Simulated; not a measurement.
# The interstitial Cu_i (void) in GaN (F-43m) at charge +1, part 2 of 2

Wanted: the geometry of Cu_i (void) at charge +1 in GaN (F-43m), and the states that it brings. We take a cell of 54 host atoms with 1 Cu put in.

Plane-wave PAW DFT, r2SCAN; relaxation and single points of a defect supercell at fixed charge in a uniform background.

So far: The structure; Geometry, r2SCAN.

**3. Single point**

Level of this step: plane-wave PAW DFT, r2SCAN; single point of a charged defect supercell on the structure relaxed with r2SCAN; PAW set soft_1.

This run also reports how far each state near the gap is spread.

Contents of qp1.point/input.yaml:

```yaml
crystal:
  checkpoint: "../qp1.relax.run"
  host: checkpoint
total_charge: 1
basis:
  ecutwfc: 500
  xc_grid: 2
hamiltonian:
  xc: r2scan
  pseudopotentials: { kind: paw, paw: { folder: soft_1 } }
kpoints:
  mp_grid: { grid: [2, 2, 2], shift: [0.5, 0.5, 0.5] }
scf:
  occupations: { method: fixed }
  max_iter: 80
output:
  forces: true
  eigenvalues: true
  charged_corrections:
    epsilon: 6.0
    static_epsilon: 10.56
    defect_position: [0.25, 0.25, 0.916667]
  eigenstates: { localisation: true }
  populations: true
  band_densities: [{ bands: [v1, v1] }, { bands: [c1, c1] }]
  write_density: true
  write_potential: true
  volumetric_format: npy
checkpoint:
  read: "../qp1.relax.run"
  write: "../qp1.point.run"
  compress: false
  write_wavefunctions: false
  write_every: 100000
```

Command:

```bash
$ dft run input.yaml --threads 4 --pin off --max-ram 15073MiB --backend cpu --events-out ev --progress --plain --runs-dir out
```

Numbers of over 12 decimals in the logs are rounded to 6 here.

What it wrote:

```text
[...]
crystal.checkpoint: the structure is that of <dir>, a `relax` run, at its step 5: its result, under r2scan at a charge of 1 e; 55 atoms read, 0 with a starting moment; crystal.structure_sha256 for this input is
[...]
Crystal: 55 atoms, lattice volume = 614.353 Å³
Basis set: ecut = 500 eV, 15593 PW (Γ), exchange–correlation on 144×144×144 points (8 copies of the dense FFT grid, shifted against one another)
Bands: 307, of which v1, the nominal top of the filled ones, is band 252 counted from 1 (251 counted from 0)
Symmetry: 1 space group operations
[...]
k-points: 4 of 8 (time reversal used)
[...]
Stability of the state it starts from, as read at its close in the unpolarized treatment: not read negative (Ritz values of 1 − χ₀K, real part plus size of imaginary part, from 1.2 to 1.2, by its mixing steps under no symmetry)
[...]
SCF iter   1: F=—  HF=-119399.015823 eV  |F-HF|=—  |Δ(HF+E_count)|=         —  Δρ=1.09e-6  dr2=5.56e-9  dr2_τ=1.70e-10  ethr=3.49e-12  ⟨swp⟩=3.0  Hψ=3039  notcnv=0
[...]
SCF iter   2: F=-119399.015823 eV  HF=-119399.015823 eV  |F-HF|=2.94e-9  |Δ(HF+E_count)|=   5.69e-9  Δρ=7.48e-7  dr2=2.60e-9  dr2_τ=7.05e-11  ethr=1.10e-12  ⟨swp⟩=6.0  Hψ=6107  notcnv=0
SCF 1 converged in 2 iterations: F = -119399.015823 eV  dr2 = 2.60e-9
[...]
SCF converged after 2 iterations
Free energy (F): -119399.015823 eV
[...]
Internal energy: -119399.015823 eV  (E = F + TS)
E sigma→0 (E₀):  -119399.015823 eV
Fermi energy:    10.351772 eV
[...]
--- Forces (eV/Å), atoms counted from 1 ---
  atom   1  Ga     0.00012871    -0.00012312     0.00020278
  atom   2  N     -0.00055774     0.00021279    -0.00193394
  [... 4 atoms left out ...]
  atom   7  Ga     0.00015822     0.00006206    -0.00002600
  atom   8  N      0.00193066     0.00034423     0.00028479
  [... 3 atoms left out ...]
  atom  12  N     -0.00066295    -0.00156576     0.00030714
  [... 6 atoms left out ...]
  atom  19  Ga     0.00082314    -0.00079369     0.00100646
  atom  20  N      0.00009622     0.00231165    -0.00037813
  [... 3 atoms left out ...]
  atom  24  N     -0.00210443    -0.00043017    -0.00027216
  atom  25  Ga    -0.00142041    -0.00091273    -0.00106751
  [... 3 atoms left out ...]
  atom  29  Ga     0.00020762     0.00056340    -0.00038529
  [... 25 atoms left out ...]
  atom  55  Cu     0.00062933     0.00021514    -0.00056056
  max |Σ_I F_I| component: 4.84e-3 eV/Å
--- Charged-cell corrections in eV (Makov–Payne, q = +1.000 e, ε = 6.000 of the electrons, 10.560 with the ions) ---
[...]
E_corr1          = +0.407697  (monopole, q²α_M/2εL)
  F Makov-Payne    = n/a  (the rows are of the electrons' constant alone; dft place-levels tells what screens the charge)
[...]
--- Band table (eV) ---
[...]
[... further k-points left out ...]
--- Löwdin populations: 55 sites ---
  site symbol       q [e]
     0     Ga     12.1584
     1      N      5.8039
  [... 4 atoms left out ...]
     6     Ga     12.2637
     7      N      5.8042
  [... 3 atoms left out ...]
    11      N      5.8039
  [... 6 atoms left out ...]
    18     Ga     12.2638
    19      N      5.8044
  [... 3 atoms left out ...]
    23      N      5.8041
    24     Ga     12.2641
  [... 3 atoms left out ...]
    28     Ga     12.2639
  [... 25 atoms left out ...]
    54     Cu     18.0433
  spilling = 0.001701 (of n_electrons = 504.000000)
--- Band densities, each state counted as filled ---
  window                                       electrons  max residual (eV)  cut levels
  bands: [v1, v1]                               2.000000             3.2e-9           1
  bands: [c1, c1]                               2.000000             1.5e-5           0
```

Run time: 70 s. Hardware: 4 threads of Arm Neoverse V1, shared host; peak memory 4.5 GiB.

States next to the filling edge at the first k-point, on the run's own zero (eigenstates.tsv). The participation number counts the atoms that a state is spread over, of 55; bands count from 0.

```
spin  band  energy (eV)  occupation  participation  largest share on  share
both   246        9.292        2.00           23.3              Cu55   0.13
both   247        9.292        2.00           23.3              Cu55   0.13
both   248        9.711        2.00           34.6               N18   0.04
both   249        9.711        2.00           34.7               N42   0.04
both   250       10.335        2.00            4.0              Cu55   0.47
both   251       10.335        2.00            4.0              Cu55   0.47
both   252       12.530        0.00           53.2                N2   0.02
both   253       14.237        0.00           47.3              Ga29   0.04
both   254       14.291        0.00           47.0               Ga7   0.04
both   255       14.292        0.00           47.0              Ga29   0.04
both   256       14.393        0.00           45.0              Cu55   0.07
```

Under r2SCAN at the first k-point of a 2×2×2 shifted mesh, the highest filled state is spread over 4 of 55 atoms, and the lowest empty one, 2.19 eV above it, is spread over 53 of 55 atoms.

Löwdin populations of the atoms near the centre, and their excess over far atoms of the same element, which can also hold differences between inequivalent host sites (the log counts sites from 0):

```
atom  distance from the centre (Å)  electrons  excess
Cu55                          0.01     18.043       -
Ga19                          2.14     12.264   0.121
 Ga7                          2.15     12.264   0.121
Ga29                          2.16     12.264   0.121
Ga25                          2.16     12.264   0.122
  N2                          2.26      5.804   0.006
 N24                          2.26      5.804   0.007
 N20                          2.26      5.804   0.007
```

Smooth density of the highest filled band in the ac plane at fractional y = 0.250, through the centre, with atoms of Cu within 0.45 Å of it.

Ten steps, logarithmic in the rise over the least value, from '0' (0.0 Å⁻³) to '9' (2.7 Å⁻³), each cell a mean:
```
000015651000000000000000000
000016995100000000000000000
000002796100000000000000000
000000133100000000000000000
000000000000000000000000000
000000000000000000000000000
000000000000000000000000000
000000000000000000000000000
000000000000000000000000000
000000000000000000000000000
000000000000000000000000000
000000000000000000000000000
000000000000000000000000000
000000000000000000000000000
000000000000000000000000000
000000000000000000000000000
000000000000000000000000000
000000000000000000000000000
000000000000000000000000000
000000000000000000000000000
000000000000000000000000000
000000000000000000000000000
000000000000000000000000000
000001100000000000000000000
```
Columns run along a (9.5 Å), rows up along c (9.5 Å). Atoms in or near the plane, at fractional coordinates: Cu at (0.25, 0.92).

Smooth density of the lowest empty band in the ac plane at fractional y = 0.250, through the centre, with atoms of Cu within 0.45 Å of it.

Values in units of 1e-2 Å⁻³, 13 rows by 16 columns, each cell a mean:
```
0.5 0.5 0.7 1.0 1.5 0.7 0.5 0.5 0.6 0.6 0.4 0.2 0.3 0.5 0.6 0.6
0.3 0.2 0.3 0.5 1.5 0.3 0.3 0.2 0.3 0.5 0.4 0.2 0.1 0.2 0.4 0.5
0.3 0.1 0.0 0.2 0.6 0.7 0.3 0.1 0.1 0.2 0.3 0.2 0.1 0.0 0.2 0.3
0.2 0.2 0.2 0.2 0.4 0.6 0.5 0.3 0.2 0.2 0.2 0.2 0.2 0.1 0.1 0.2
0.2 0.2 0.4 0.5 0.6 0.5 0.5 0.6 0.5 0.4 0.3 0.2 0.2 0.3 0.3 0.2
0.2 0.1 0.2 0.4 0.6 0.5 0.3 0.4 0.5 0.5 0.4 0.2 0.1 0.2 0.3 0.3
0.2 0.1 0.0 0.2 0.4 0.4 0.2 0.1 0.2 0.3 0.4 0.2 0.1 0.0 0.1 0.3
0.2 0.2 0.1 0.1 0.2 0.3 0.2 0.1 0.1 0.2 0.2 0.2 0.1 0.1 0.1 0.2
0.2 0.2 0.3 0.3 0.3 0.3 0.2 0.3 0.2 0.2 0.2 0.2 0.3 0.3 0.3 0.3
0.3 0.2 0.3 0.5 0.6 0.4 0.2 0.2 0.3 0.3 0.3 0.2 0.2 0.4 0.5 0.5
0.3 0.1 0.1 0.3 0.6 0.6 0.2 0.1 0.1 0.3 0.3 0.1 0.1 0.2 0.5 0.6
0.5 0.3 0.1 0.2 0.4 0.6 0.5 0.2 0.1 0.2 0.3 0.2 0.1 0.1 0.3 0.5
0.5 0.7 0.5 0.4 0.6 0.6 0.5 0.6 0.4 0.3 0.3 0.2 0.3 0.3 0.4 0.5
```
Columns run along a (9.5 Å), rows up along c (9.5 Å). Atoms in or near the plane, at fractional coordinates: Cu at (0.25, 0.92).

Valence density in the ac plane at fractional y = 0.250, through the centre, with atoms of Cu within 0.45 Å of it. It is the smooth field of the valence electrons, not physical close to the nuclei.

Values in e/Å³, 13 rows by 16 columns, each cell a mean:
```
 0  0  1 17 20  1  0  0  0  0  0  0  0  0  0  0
 0  0  0  6 23  2  0  0  0  0  0  0  0  0  0  0
 0  0  0  0  1  1  0  0  0  0  0  0  0  0  0  0
 1  0  0  0  0  1  0  0  0  0  1  1  0  0  0  0
 1  1  0  0  0  0  1  0  0  0  0  1  0  0  0  0
 0  0  0  0  0  0  0  0  0  0  0  0  0  0  0  0
 0  0  0  0  0  0  0  0  0  0  0  0  0  0  0  0
 1  0  0  0  0  1  0  0  0  0  1  1  0  0  0  0
 1  1  0  0  0  1  1  0  0  0  0  1  0  0  0  0
 0  0  0  0  0  0  0  0  0  0  0  0  0  0  0  0
 0  0  0  0  0  0  0  0  0  0  0  0  0  0  0  0
 0  0  0  0  0  0  0  0  0  0  0  0  0  0  0  0
 1  0  0  1  0  1  1  0  0  0  1  1  0  0  0  0
```
Columns run along a (9.5 Å), rows up along c (9.5 Å). Atoms in or near the plane, at fractional coordinates: Cu at (0.25, 0.92).

From the caveats of place-levels on the r2SCAN run of this state at a 2×2×2 shifted mesh, each cut to its opening words:

- charge +1: it parts from the run at its places by a charge that spreads by about 2.6 Å along one vector (1.3 Å or more is wide), by its potential at epsilon 6, taken for [...]
- charge +1: its alignment with the host at atomic sites is doubtful: the mean over the far sites moves by -0.1379 eV from their farther parts to their nearer, more than [...]

**4. What came out**

```json
{
  "charge": "+1",
  "total moment": "none, the run has no spin polarisation",
  "energy gained in the first finished relaxation of this state as set up": "4.83 eV, from the start as set up",
  "largest displacement from the places given at the start": "0.21 Å",
  "neighbours of Cu55": "Ga 2.15, Ga 2.15, Ga 2.15, Ga 2.15, N 2.26, N 2.26, N 2.27, N 2.27, N 2.27, N 2.27 Å",
  "highest filled state at the first k-point": "spread over 4 of 55 atoms",
  "lowest empty state at the first k-point": "2.19 eV above it, spread over 53 of 55 atoms"
}
```

What this shows: At charge +1 the cell relaxes by 4.83 eV from its start (a figure that depends in part on that start) in its first finished relaxation; after the last one (r2SCAN) atoms stand up to 0.21 Å from the places given at the start; at the first k-point the highest filled state is spread over 4 of 55 atoms and the lowest empty one lies 2.19 eV above it. place-levels (r2SCAN) holds charge +1 at 0 μB, and puts (+2/+1) at 0.00 eV (with band filling) and (+1/0) at 2.20 eV (with band filling) above the valence top, with a gap of 2.17 eV. The energy fell by 4.829 eV from the randomly displaced start; against the sites as typed, Ga25 ends farthest off, by 0.21 Å, once the mean shift is taken out. Against a neutral run at the same places, place-levels reads the difference in charge as wide (2.64 Å where it is widest against the cell, wide from 1.35 Å); the carrier so read can be that of either run. What this leaves open: r2SCAN makes the gap too small and tends to spread out bound carriers.

[Logs are printed without paths, hosts, clocks, repeated set-up lines and the standing remarks that a program may print on its own settings, such as how far it seeks lower states.]

[Hosts, paths, dates, database ids (printed as entryN), source tags and the programs' standing remarks are cut or masked in the printed files.]

[A defect's name tells the site on which it was built; relaxed atoms can leave that site.]

[For some hosts the program warned that the k-mesh of the response run may be too coarse for force constants and the static dielectric constant; such warnings are not shown here.]
